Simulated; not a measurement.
## How many bands does the GW gap of ReS2 (layers cut from the bulk crystal) need?

Wanted: a G0W0 gap for ReS2 (layers cut from the bulk crystal) that is converged in bands and cutoff, or an estimate of the limit.

Method: G0W0 on PBE, plane waves, PAW; PAW set soft_1.

**1. Set-up**

The cell holds 12 atoms: 8 S and 4 Re. Cell: a = 6.358 Å, b = 6.460 Å, c = 30.200 Å, α = 90.0°, β = 90.0°, γ = 61.2°. It derives from ReS2. Vacuum lies along c.

The structure was relaxed with PBE-D3(BJ). The runs that relaxed it are not among those shown. Spin-orbit coupling is left out unless a step names it. The Coulomb interaction is cut off across the vacuum.

**2. 263 empty bands, screening to 22.5 eV**

G0W0 replaces the xc potential by the self-energy, built once from these orbitals. Only a window of levels is corrected, while the sums run over the empty bands that the input names. This step takes PAW set soft_1 files.

The input, input.yaml:

```yaml
crystal:
  lattice:
    - [6.357665358, -0.0033767566, 0.0]
    - [3.1190911668, 5.6574047747, 0.0]
    - [0.0, 0.0, 30.2]
  atoms:
    - { symbol: S, position: [0.3582683423, 0.7692635597, 0.4419683551] }
    - { symbol: S, position: [0.8957908131, 0.7245980455, 0.4478436951] }
    - { symbol: S, position: [0.8586218764, 0.263152861, 0.4549781109] }
    - { symbol: S, position: [0.395811389, 0.2329638561, 0.4604979268] }
    - { symbol: Re, position: [0.6518401096, 0.6405335474, 0.4982297783] }
    - { symbol: Re, position: [0.2240202838, 0.6145324422, 0.4995560248] }
    - { symbol: Re, position: [0.2011098174, 0.042763961, 0.5004439227] }
    - { symbol: Re, position: [0.7732895946, 0.0167629048, 0.5017704558] }
    - { symbol: S, position: [0.0293191229, 0.4243345861, 0.5395020861] }
    - { symbol: S, position: [0.5665070909, 0.3941453228, 0.5450222655] }
    - { symbol: S, position: [0.5293389274, 0.9327025765, 0.552156292] }
    - { symbol: S, position: [0.0668624227, 0.8880363369, 0.5580316449] }
  periodic: [true, true, false]
kpoints:
  mp_grid: { grid: [3, 3, 1] }
hamiltonian:
  xc: pbe
  pseudopotentials: { kind: paw, paw: { folder: soft_1 } }
scf:
  occupations: { method: fixed }
gw:
  n_empty_bands: 263
  ecut_chi: 22.5
  qp_bands: [v4, c4]
  qp_kpoints: band_edges
  screening: { model: contour_deformation }
```

On the command line:

```sh
dft run input.yaml --threads 3 --pin off --max-ram 92160MiB --backend cuda --events-out ev --progress --plain --runs-dir out --devices 1 --max-vram 13GiB
```

Numbers of over 12 decimals in the logs are rounded to 6 here.

The log of the run:

```text
Warning: the atoms were moved onto the symmetric positions of the space group found under crystal.symmetry.tolerance 1.0e-5 (fractional; no operation is sought that the atoms, as they stand in a round, miss by more than twice it, and no atom is moved by as much as it), and the run uses the moved positions. Before a round's move an operation carried an atom to 1.45e-5 Å from where it should land, the largest such dist [...]
GPUs: using 1 of 1 available (devices: 1).
Engine: dft, x86_64-unknown-linux-gnu
Pseudopotentials: kind: paw
Pseudopotential: S, paw, valence charge 6, recommended cutoff 420 eV (normal), soft_1/S.paw
Pseudopotential: Re, paw, valence charge 15, recommended cutoff 420 eV (normal), soft_1/Re.paw
Functional definition: PBE
  parameter kappa = 0.804
  parameter beta = 0.066725
  exchange = pbe_x(kappa = kappa, mu = beta*pi^2/3)
  correlation = pbe_c(beta = beta)
device memory: the entry about to start is reckoned to put 5.9 GiB on a device that reports 48.9 GiB free (of which the cap on the GPU budget leaves the run 13.0 GiB)
GPU FFT provider: cuFFT
GPU libraries: cuBLAS 13.8.2, cuFFT 12.4.0, cuSOLVER 12.3.4
Crystal: 12 atoms, lattice volume = 1086.548 Å³
Basis set: ecut = 420 eV, 21233 PW (Γ)
Bands: 66, of which v1, the nominal top of the filled ones, is band 54 counted from 1 (53 counted from 0)
Symmetry: 2 space group operations
Space group: P-1 (ITA 2), of the structure as read, at distance tolerance 1.0e-4 Å
k-points: 5 of 9
Non-local potential: S, projectors of the file, l = 0: 2, l = 1: 2, l = 2: 1
Non-local potential: Re, projectors of the file, l = 0: 3, l = 1: 2, l = 2: 2, l = 3: 1
PAW form: soft (Blöchl's): semilocal exchange-correlation on the pseudo side does not see the compensation charge
PAW one-centre angular grid: S, 110 points (default); XC on 64 Gauss nodes
PAW one-centre angular grid: Re, 590 points (default); XC on 64 Gauss nodes
Initial density: superposition of atomic densities (neutral atoms: chi_scale 0, normalization atom)
Initial wavefunctions: pseudopotential atomic-orbital guess
GPU buffer pool allocated for 437400 grid points (all kernels)
GPU transforms: local potential and band sums: pruned to the plane-wave sphere, on 45×45×216
Functional: x = pbe(κ = 0.804, μ = 0.219515), c = pbe(β = 0.066725)
SCF iter   1: F=—  HF=-50701.979710 eV  |F-HF|=—  |Δ(HF+E_count)|=         —  Δρ=2.10e-2  dr2=4.71e0  ethr=3.10e-3  ⟨swp⟩=7.4  Hψ=1947  notcnv=0  defer=44
preconditioner: auto → Resta (q_TF=auto, 1.857 Å⁻¹)  ε∞=2.4  [insulator: Δε(μ)=1.516 eV  Ē_g=8.334 eV  n_scr=106 (ndim 8)  ℏωp=9.8 eV  f_vac=0.768  ε∞_Penn≈2.4  vacuum switching on, ρ_ref=5.0e-3 e/Å³]
SCF iter   2: F=—  HF=-50700.787673 eV  |F-HF|=—  |Δ(HF+E_count)|=    1.19e0  Δρ=9.22e-3  dr2=1.15e0  ethr=3.10e-3  ⟨swp⟩=3.6  Hψ=783  notcnv=0  defer=45
SCF iter   3: F=—  HF=-50700.748261 eV  |F-HF|=—  |Δ(HF+E_count)|=   3.94e-2  Δρ=6.89e-3  dr2=8.83e-1  ethr=1.06e-3  ⟨swp⟩=4.4  Hψ=656  notcnv=0  defer=49
SCF iter   4: F=—  HF=-50700.636923 eV  |F-HF|=—  |Δ(HF+E_count)|=   1.11e-1  Δρ=2.47e-3  dr2=8.60e-2  ethr=8.18e-4  ⟨swp⟩=4.0  Hψ=619  notcnv=0  defer=50
SCF iter   5: F=—  HF=-50700.647050 eV  |F-HF|=—  |Δ(HF+E_count)|=   1.01e-2  Δρ=2.49e-3  dr2=1.78e-1  ethr=7.96e-5  ⟨swp⟩=5.6  Hψ=852  notcnv=0  defer=50
SCF iter   6: F=—  HF=-50700.627302 eV  |F-HF|=—  |Δ(HF+E_count)|=   1.97e-2  Δρ=3.16e-4  dr2=1.81e-3  ethr=7.96e-5  ⟨swp⟩=3.4  Hψ=533  notcnv=0  defer=50
SCF iter   7: F=—  HF=-50700.627770 eV  |F-HF|=—  |Δ(HF+E_count)|=   4.67e-4  Δρ=1.30e-4  dr2=2.14e-4  ethr=1.68e-6  ⟨swp⟩=3.4  Hψ=788  notcnv=0  defer=50
SCF iter   8: F=—  HF=-50700.627808 eV  |F-HF|=—  |Δ(HF+E_count)|=   3.83e-5  Δρ=4.64e-5  dr2=2.35e-5  ethr=1.98e-7  ⟨swp⟩=3.2  Hψ=694  notcnv=0  defer=50
SCF iter   9: F=—  HF=-50700.627820 eV  |F-HF|=—  |Δ(HF+E_count)|=   1.20e-5  Δρ=1.64e-5  dr2=5.08e-6  ethr=2.17e-8  ⟨swp⟩=2.6  Hψ=663  notcnv=0  defer=50
SCF iter  10: F=—  HF=-50700.627820 eV  |F-HF|=—  |Δ(HF+E_count)|=   4.32e-7  Δρ=3.77e-6  dr2=1.80e-7  ethr=4.71e-9  ⟨swp⟩=3.2  Hψ=660  notcnv=0  defer=50
SCF iter  11: F=-50700.627820 eV  HF=-50700.627820 eV  |F-HF|=2.80e-8  |Δ(HF+E_count)|=   1.25e-8  Δρ=1.37e-6  dr2=3.73e-8  ethr=9.26e-11  ⟨swp⟩=23.6  Hψ=2066  notcnv=0
SCF 1 converged in 11 iterations: F = -50700.627820 eV  dr2 = 3.73e-8
  greatest PAW one-centre occupation: 1.000 electrons in one spin orbital (limit 2), on the Re atom at site 6 (counted from 0), in its partial waves of l = 0
device memory: the entry about to start is reckoned to put 6.8 GiB (of the 7.0 GiB reckoned in all, the device holds 0.2 GiB already) on a device that reports 46.3 GiB free (of which the cap on the GPU budget leaves the run 12.8 GiB)
NSCF: frozen V_eff on 5 k-points
the band table was solved once the SCF had ended and its energy, with any forces and stress, was formed, with the checks that follow a solve (2033 applications of the Hamiltonian). They found nothing against the state; the energy, forces and stress were not computed again (output.eigenvalues in the input reference)
device memory: the entry about to start is reckoned to put 6.9 GiB on a device that reports 46.5 GiB free (of which the cap on the GPU budget leaves the run 13.0 GiB)
NSCF: frozen V_eff on 5 k-points
G₀W₀ screening: q 1/5
[... further progress lines ...]
device memory: the entry about to start is reckoned to put 1.7 GiB on a device that reports 33.1 GiB free (of which the cap on the GPU budget leaves the run 13.0 GiB)
NSCF: frozen V_eff on 1 k-points
device memory: the entry about to start is reckoned to put 1.7 GiB on a device that reports 33.4 GiB free (of which the cap on the GPU budget leaves the run 13.0 GiB)
NSCF: frozen V_eff on 1 k-points
device memory: the entry about to start is reckoned to put 1.7 GiB on a device that reports 33.3 GiB free (of which the cap on the GPU budget leaves the run 13.0 GiB)
NSCF: frozen V_eff on 1 k-points
device memory: the entry about to start is reckoned to put 1.7 GiB on a device that reports 33.2 GiB free (of which the cap on the GPU budget leaves the run 13.0 GiB)
NSCF: frozen V_eff on 1 k-points
SCF converged after 11 iterations
Free energy (F): -50700.627820 eV
Harris-Foulkes:  -50700.627820 eV  (|F-HF|=2.80e-8)
Internal energy: -50700.627820 eV  (E = F + TS)
E sigma→0 (E₀):  -50700.627820 eV
Fermi energy:    -5.795269 eV
--- Per-component energies (eV) ---
  E_band       = -2670.119427
  E_kinetic    = 2939.516003
  E_local      = -189806.032999  (includes V_loc(G=0)·N_el)
  E_nonlocal   = 597.203589
  E_hartree    = 93051.108004
  E_xc         = -2136.671672
  E_vxc        = -1821.200950  (∫ρ·V_xc dr)
  E_paw        = -39686.110029  (= ΣΔE_a)
  E_vpaw       = -681.803653  (= ΣTr[D̂ρ^β])
  E_aug_tail   = 0.000216  (compensation charges beyond the density's cutoff)
  E_ewald      = 84340.359068
  E_smearing   = -0.000000  (= −TS)
  E_closure    = 0.000000  (closes the sum)
  Σ components = -50700.627820   (vs F -50700.627820, Δ=0.00e0)
--- Band table (eV; the first three rows and the last of 5) ---
  k-point 0: bands = [... 50 lower, -6.2316, -6.2063, -6.0564, -5.7953, -4.3255, -3.7287, -3.6281, -3.4995, ... 8 higher]
  k-point 1: bands = [... 50 lower, -6.5602, -6.3436, -5.9788, -5.8575, -4.0894, -3.7247, -3.6324, -3.5539, ... 8 higher]
  k-point 2: bands = [... 50 lower, -6.4503, -6.3951, -6.3246, -5.8931, -4.0515, -3.7193, -3.6158, -3.5356, ... 8 higher]
  k-point 4: bands = [... 50 lower, -6.5767, -6.4011, -6.2457, -6.1251, -4.0628, -3.9644, -3.6946, -3.4951, ... 8 higher]
--- G₀W₀: contour deformation, 6 samples at zero and on the imaginary axis and 1 off it, 9 q-points, 263 empty bands' worth ---
  eigenvalues of the whole cell's RPA ε∞ on this k-mesh (on a slab, of 1 + 4πα/V) = 1.1598, 3.6464, 3.9637; static W/v taken at q = 0 is 0.476587
  gw.qp_kpoints: band_edges: 5 of 5 stored k-points solved, in 1 pass; an edge of the gap read off the rows below is read off those points alone
    ik  band        ε_KS         Σx   Σc(E_QP)       V_xc       Z   E_QP_lin       E_QP  E_QP is
     0    51     -6.2316   -19.2269     2.5044   -16.9396  0.7429    -6.0158    -6.0145  root
     0    52     -6.2063   -21.7095     2.0858   -20.0960  0.7429    -5.7390    -5.7340  root
     0    53     -6.0564   -20.3728     2.4213   -18.3210  0.7481    -5.6901    -5.6869  root
     0    54     -5.7953   -21.3328     1.9296   -19.8685  0.7464    -5.3344    -5.3299  root
     0    55     -4.3255   -15.7578    -2.4252   -19.3559  0.7502    -3.0977    -3.1525  root
     0    56     -3.7287   -16.0983    -2.7821   -20.1320  0.7457    -2.4057    -2.4772  root
     0    57     -3.6281   -17.1891    -2.9083   -21.3810  0.7399    -2.2603    -2.3446  root
     0    58     -3.4995   -18.4965    -3.0141   -22.8379  0.7379    -2.0731    -2.1723  root
     1    51     -6.5602   -19.7678     2.5005   -17.4937  0.7374    -6.3351    -6.3337  root
     1    52     -6.3436   -19.7277     2.4159   -17.5341  0.7379    -6.1226    -6.1213  root
     1    53     -5.9788   -21.1635     2.1874   -19.4017  0.7430    -5.5574    -5.5533  root
     1    54     -5.8575   -21.3856     2.1451   -19.7105  0.7459    -5.3923    -5.3875  root
     1    55     -4.0894   -15.4066    -2.6464   -19.2170  0.7491    -2.8674    -2.9254  root
     1    56     -3.7247   -17.6606    -2.8294   -21.7837  0.7431    -2.3490    -2.4311  root
     1    57     -3.6324   -15.8390    -2.9164   -19.9823  0.7419    -2.3339    -2.4055  root
     1    58     -3.5539   -16.5464    -3.0506   -20.8801  0.7436    -2.1860    -2.2708  root
     2    51     -6.4503   -20.1645     2.4157   -18.0284  0.7383    -6.1728    -6.1708  root
     2    52     -6.3951   -20.9123     2.4044   -18.8558  0.7368    -6.0502    -6.0471  root
     2    53     -6.3246   -19.9485     2.4150   -17.7817  0.7390    -6.0781    -6.0764  root
     2    54     -5.8931   -20.8246     2.2427   -18.9628  0.7454    -5.5155    -5.5122  root
     2    55     -4.0515   -16.2314    -2.7789   -20.2458  0.7484    -2.7451    -2.8159  root
     2    56     -3.7193   -15.4239    -2.7900   -19.4042  0.7466    -2.4664    -2.5290  root
     2    57     -3.6158   -17.2789    -2.8738   -21.4298  0.7417    -2.2571    -2.3388  root
     2    58     -3.5356   -16.0018    -2.9335   -20.1567  0.7409    -2.2414    -2.3142  root
[...]
4    51     -6.5767   -20.2413     2.5529   -17.9493  0.7342    -6.3178    -6.3158  root
     4    52     -6.4011   -20.2797     2.3520   -18.2564  0.7399    -6.0751    -6.0724  root
     4    53     -6.2457   -20.0126     2.4661   -17.8217  0.7380    -5.9726    -5.9706  root
     4    54     -6.1251   -21.0972     2.3342   -19.1373  0.7397    -5.7542    -5.7508  root
     4    55     -4.0628   -16.7301    -2.6974   -20.6727  0.7466    -2.7454    -2.8174  root
     4    56     -3.9644   -15.4390    -2.8709   -19.5269  0.7476    -2.6832    -2.7474  root
     4    57     -3.6946   -15.2959    -2.8448   -19.3280  0.7458    -2.4447    -2.5072  root
     4    58     -3.4951   -15.6440    -3.0670   -19.9338  0.7443    -2.1997    -2.2723  root
```

Run time: 24 s. Hardware: 1 × NVIDIA H100 80GB HBM3 (shared by 6 runs) with 3 threads of AMD EPYC 7R13 (Zen 3), shared host; peak memory 2 GiB.

The column dr2 measures how far the density is from self-consistency, as an energy; F and HF (Harris–Foulkes) agree once it is small.

This step gave:

* bands summed: 317
* plane waves in the screening matrix: 285
* q-points in the mesh: 9
* G0W0 gap on the mesh: 2.177 eV
* k of the valence top: 0, 0, 0
* k of the conduction bottom: 0, 0, 0
* starting gap on the mesh: 1.470 eV
* Z at the valence top: 0.7464
* Z at the conduction bottom: 0.7502
* least direct G0W0 gap on the computed points: 2.177 eV

The gap on the mesh goes from 1.47 eV to 2.18 eV, a correction of +0.71 eV. Between the two edge states, bare exchange in place of the xc potential would open the gap by 5.06 eV, and correlation takes back 4.35 eV.

**3. 744 empty bands, screening to 45 eV**

Bands and screening cutoff are moved together, since each hides the error of the other.

input.yaml: that of step 2 with these lines changed.

```diff
@@ -27,4 +27,4 @@
 gw:
-  n_empty_bands: 263
-  ecut_chi: 22.5
+  n_empty_bands: 744
+  ecut_chi: 45.0
   qp_bands: [v4, c4]
```

The log of the run:

```text
[...]
GPUs: using 1 of 1 available (devices: 1).
[...]
GPU FFT provider: cuFFT
GPU libraries: cuBLAS 13.8.2, cuFFT 12.4.0, cuSOLVER 12.3.4
Crystal: 12 atoms, lattice volume = 1086.548 Å³
Basis set: ecut = 420 eV, 21233 PW (Γ)
Bands: 66, of which v1, the nominal top of the filled ones, is band 54 counted from 1 (53 counted from 0)
Symmetry: 2 space group operations
[...]
k-points: 5 of 9
[...]
GPU buffer pool allocated for 437400 grid points (all kernels)
[...]
SCF iter   1: F=—  HF=-50701.979710 eV  |F-HF|=—  |Δ(HF+E_count)|=         —  Δρ=2.10e-2  dr2=4.71e0  ethr=3.10e-3  ⟨swp⟩=7.4  Hψ=1947  notcnv=0  defer=44
[...]
SCF iter  11: F=-50700.627820 eV  HF=-50700.627820 eV  |F-HF|=2.80e-8  |Δ(HF+E_count)|=   1.25e-8  Δρ=1.37e-6  dr2=3.73e-8  ethr=9.26e-11  ⟨swp⟩=23.6  Hψ=2066  notcnv=0
SCF 1 converged in 11 iterations: F = -50700.627820 eV  dr2 = 3.73e-8
[...]
NSCF: frozen V_eff on 5 k-points
[...]
G₀W₀ screening: q 1/5
[... further progress lines ...]
[...]
SCF converged after 11 iterations
Free energy (F): -50700.627820 eV
[...]
Internal energy: -50700.627820 eV  (E = F + TS)
E sigma→0 (E₀):  -50700.627820 eV
Fermi energy:    -5.795269 eV
[...]
--- Band table (eV; the first three rows and the last of 5) ---
  k-point 0: bands = [... 50 lower, -6.2316, -6.2063, -6.0564, -5.7953, -4.3255, -3.7287, -3.6281, -3.4995, ... 8 higher]
  k-point 1: bands = [... 50 lower, -6.5602, -6.3436, -5.9788, -5.8575, -4.0894, -3.7247, -3.6324, -3.5539, ... 8 higher]
  k-point 2: bands = [... 50 lower, -6.4503, -6.3951, -6.3246, -5.8931, -4.0515, -3.7193, -3.6158, -3.5356, ... 8 higher]
  k-point 4: bands = [... 50 lower, -6.5767, -6.4011, -6.2457, -6.1251, -4.0628, -3.9644, -3.6946, -3.4951, ... 8 higher]
[...]
0    51     -6.2316   -19.2269     2.2244   -16.9396  0.7313    -6.2946    -6.2945  root
     0    52     -6.2063   -21.7095     1.7140   -20.0960  0.7325    -6.1060    -6.1058  root
     0    53     -6.0564   -20.3728     2.1021   -18.3210  0.7362    -6.0062    -6.0061  root
     0    54     -5.7953   -21.3328     1.5615   -19.8685  0.7360    -5.6982    -5.6979  root
     0    55     -4.3255   -15.7578    -2.7337   -19.3559  0.7382    -3.4382    -3.4610  root
     0    56     -3.7287   -16.0983    -3.0948   -20.1320  0.7338    -2.7588    -2.7899  root
     0    57     -3.6281   -17.1891    -3.2325   -21.3810  0.7278    -2.6316    -2.6687  root
     0    58     -3.4995   -18.4965    -3.3496   -22.8379  0.7260    -2.4660    -2.5077  root
[...]
4    55     -4.0628   -16.7301    -3.0259   -20.6727  0.7350    -3.1177    -3.1460  root
     4    56     -3.9644   -15.4390    -3.1956   -19.5269  0.7362    -3.0451    -3.0721  root
     4    57     -3.6946   -15.2959    -3.1515   -19.3280  0.7344    -2.7862    -2.8139  root
     4    58     -3.4951   -15.6440    -3.3799   -19.9338  0.7330    -2.5527    -2.5852  root
```

Wall time 38 s (1 × NVIDIA H100 80GB HBM3 (shared by 6 runs) with 3 threads); peak memory 3.4 GiB; 60 s of CPU time.

Numbers from this step:

```
bands summed                                 : 798
plane waves in the screening matrix          : 761
q-points in the mesh                         : 9
G0W0 gap on the mesh                         : 2.237 eV
k of the valence top                         : 0, 0, 0
k of the conduction bottom                   : 0, 0, 0
starting gap on the mesh                     : 1.470 eV
Z at the valence top                         : 0.7360
Z at the conduction bottom                   : 0.7382
least direct G0W0 gap on the computed points : 2.237 eV
```

Against the run with 3×3×1 mesh, 263 empty bands, screening to 22.5 eV, PAW set soft_1 files, the gap moves by +0.06 eV.

(Part 1 of 2 ends here.)

[Paths, hosts, dates, memory and timing lines, banners, echoed tables and standing remarks are left out of the program output.]

[Logs are printed without paths, hosts, clocks, repeated set-up lines and the standing remarks that a program may print on its own settings, such as how far it seeks lower states.]

[Runs of the session that timed out or met a known fault of the program may be left out.]

[Cells called generated may have been cut or substituted from an entry of the Crystallography Open Database or the Materials Project.]

[Hosts, paths, dates, database ids (printed as entryN), source tags and the programs' standing remarks are cut or masked in the printed files.]
